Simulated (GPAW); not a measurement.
An input for GPAW 26.7.0 (Na2S (Fm-3m)):

```python
import json
import numpy as np
from gpaw.mpi import world
from gpaw.response.g0w0 import G0W0

gw = G0W0('full.gpw',
    filename='gw',
    kpts=[0],
    bands=(8, 12),
    ecut=96,
    nbands=149,
    integrate_gamma='WS',
    ppa=True)
gw.calculate()
res = {mode: {k: v for k, v in r.items() if k != 'sigma_eskwn'}
       for mode, r in gw.all_results.items()}

if world.rank == 0:
    with open('result.json', 'w') as f:
        json.dump(res, f, default=lambda x: x.tolist())
```

The database entry behind the starting cell differs from later determinations by our own check (about 0.15 % long), so it need not match the best structure at ambient conditions.

```sh
mpirun -n 4 gpaw python run.py
```

The stored states that it reads are on a 4×4×4 mesh. Symmetry: Fm-3m, No. 225, cubic system. The conventional cell has a = 6.547 Å, b = 6.547 Å, c = 6.547 Å, α = 90.00°, β = 90.00°, γ = 90.00°. Nearest to Na lie 4 S at 2.83 Å. Nearest to S lie 8 Na at 2.83 Å. Farther neighbours and most contacts between anions are not listed.

Question: How long will it take on 4 MPI ranks of Arm Neoverse V2, shared host, and how much memory?

It took 29 s; on shared hardware allow 14 s to 57 s. Peak host memory was 1.2 GiB.

The screening grows as filled bands × empty bands × pairs of k points, times the square of the screening basis for the matrix.

[Paths, hosts, dates, memory and timing lines, banners, echoed tables and standing remarks are left out of the program output.]

[Logs are printed without paths, hosts, clocks, repeated set-up lines and the standing remarks that a program may print on its own settings, such as how far it seeks lower states.]

[Runs of the session that timed out or met a known fault of the program may be left out.]

[Hosts, paths, dates, database ids (printed as entryN), source tags and the programs' standing remarks are cut or masked in the printed files.]
